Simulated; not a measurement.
An input for the program (HgS (P3_221)):

```yaml
crystal:
  lattice:
    - [4.4307081365, 0.0, 0.0]
    - [-2.2153540683, 3.837105803, 0.0]
    - [0.0, 0.0, 9.745591]
  atoms:
    - { symbol: Hg, position: [0.24155, 0.0, 0.66666667] }
    - { symbol: Hg, position: [0.75845, 0.75845, 0.0] }
    - { symbol: Hg, position: [0.0, 0.24155, 0.33333333] }
    - { symbol: S, position: [0.543488, 0.0, 0.16666667] }
    - { symbol: S, position: [0.456512, 0.456512, 0.5] }
    - { symbol: S, position: [0.0, 0.543488, 0.83333333] }
kpoints:
  mp_grid: { grid: [6, 6, 2] }
  band_path:
    path:
      - [0.0, 0.0, 0.0]
      - [0.5, 0.0, 0.0]
      - [0.33333333, 0.33333333, 0.0]
      - [0.0, 0.0, 0.5]
      - [0.5, 0.0, 0.5]
      - [0.33333333, 0.33333333, 0.5]
      - [0.0, 0.0, 0.3]
    npoints: 1
hamiltonian:
  xc: hse06
scf:
  occupations: { method: fixed }
  n_extra_bands: 6
output:
  eigenvalues: true
  write_density: true
  write_potential: true
  elf: true
  volumetric_format: npy
```

```sh
dft run input.yaml --threads 3 --pin off --max-ram 64512MiB --backend cuda --events-out ev --progress --plain --runs-dir out --devices 1 --max-vram 24GiB  # rebuilt from the run's record
```

Q: How long will it take on 1 × NVIDIA H100 80GB HBM3 (shared by 3 runs) with 3 threads of AMD EPYC 7R13 (Zen 3), shared host, and how much memory?

It took 18 s; on shared hardware allow 9 s to 36 s. Peak host memory was 1.5 GiB. The sizes that set the cost: 3267 plane waves a state, 14 irreducible k points and 12 SCF cycles.

Exact exchange couples every pair of k points and filled bands, so it costs far more than a semilocal run.

[Paths, hosts, dates, memory and timing lines, banners, echoed tables and standing remarks are left out of the program output.]

[Logs are printed without paths, hosts, clocks, repeated set-up lines and the standing remarks that a program may print on its own settings, such as how far it seeks lower states.]

[Runs of the session that timed out or met a known fault of the program may be left out.]

[Cells called generated may have been cut or substituted from an entry of the Crystallography Open Database or the Materials Project.]

[Hosts, paths, dates, database ids (printed as entryN), source tags and the programs' standing remarks are cut or masked in the printed files.]
